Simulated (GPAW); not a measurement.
Two runs on Cs2AgSbBr6 (Fm-3m).

The structure is cubic, space group Fm-3m (No. 225). The conventional cell has a = 11.379 Å, b = 11.379 Å, c = 11.379 Å, α = 90.00°, β = 90.00°, γ = 90.00°. Nearest to Cs lie 12 Br at 4.02 Å. Nearest to Ag lie 6 Br at 2.86 Å. Nearest to Sb lie 6 Br at 2.83 Å. Nearest to Br lie 1 Sb at 2.83 Å and 1 Ag at 2.86 Å and 4 Cs at 4.02 Å. Farther neighbours and most contacts between anions are not listed.

```xyz
10
Lattice="0.0000 5.6893 5.6893 5.6893 0.0000 5.6893 5.6893 5.6893 0.0000" Properties=species:S:1:pos:R:3 pbc="T T T"
Cs    8.5339    8.5339    8.5339
Cs    2.8446    2.8446    2.8446
Ag    5.6893    5.6893    5.6893
Sb    0.0000    0.0000    0.0000
Br    2.8269    5.6893    5.6893
Br    5.6893    5.6893    2.8269
Br    8.5516    5.6893    5.6893
Br    5.6893    2.8269    5.6893
Br    5.6893    8.5516    5.6893
Br    5.6893    5.6893    8.5516
```

The cell and positions are those that the Materials Project relaxed with its own functionals (PBE, PBE+U or r2SCAN), kept fixed. Spin-orbit coupling is left out unless a run names it.

The first (GPAW, G0W0 on LDA, PAW, 2×2×2 mesh, 576 bands, screening to 78 eV, Godby-Needs plasmon pole) moved the gap on the mesh from 0.75 eV to 1.62 eV.

Question: What gap does the second give (GPAW, G0W0 on LDA, PAW, 2×2×2 mesh, 576 bands, screening to 78 eV, full frequency, Hilbert transform)?

1.64 eV, that is +0.02 eV from the first. These two treatments agree here; that need not hold for other pole counts or grids.

These stock PAW sets were not made for GW; the filled d or f shell of Br lies in the frozen core, which bears on start and correction.

The 2×2×2 mesh is coarse for this cell, which bears on the long-range parts of exchange and screening.

Wall times in the study that this comes from, which may hold more runs than are used here (GPAW, LDA, Cs2AgSbBr6, 10 atoms, cutoff 450 eV), on shared hosts:

| run | k-mesh | bands | screening cutoff | frequencies | hardware | wall time |
| --- | --- | --- | --- | --- | --- | --- |
| SCF | 4×4×4 | – | – | – | 8 MPI ranks of AMD EPYC 9R45 (Zen 5) | 30 s |
| states at fixed density | 2×2×2 | 1249 | – | – | 3 MPI ranks of AMD EPYC 9R45 (Zen 5) | 3.4 min |
| G0W0 | 2×2×2 | 576 | 78 eV | plasmon pole | 8 MPI ranks of AMD EPYC 9R45 (Zen 5) | 2.1 min |
| G0W0 | 2×2×2 | 576 | 78 eV | full frequency | 8 MPI ranks of AMD EPYC 9R45 (Zen 5) | 3.8 min |

Each time is that of one step. Some steps read the files of earlier runs, which need not all be listed here.

[Paths, hosts, dates, memory and timing lines, banners, echoed tables and standing remarks are left out of the program output.]

[Logs are printed without paths, hosts, clocks, repeated set-up lines and the standing remarks that a program may print on its own settings, such as how far it seeks lower states.]

[Runs of the session that timed out or met a known fault of the program may be left out.]

[Hosts, paths, dates, database ids (printed as entryN), source tags and the programs' standing remarks are cut or masked in the printed files.]
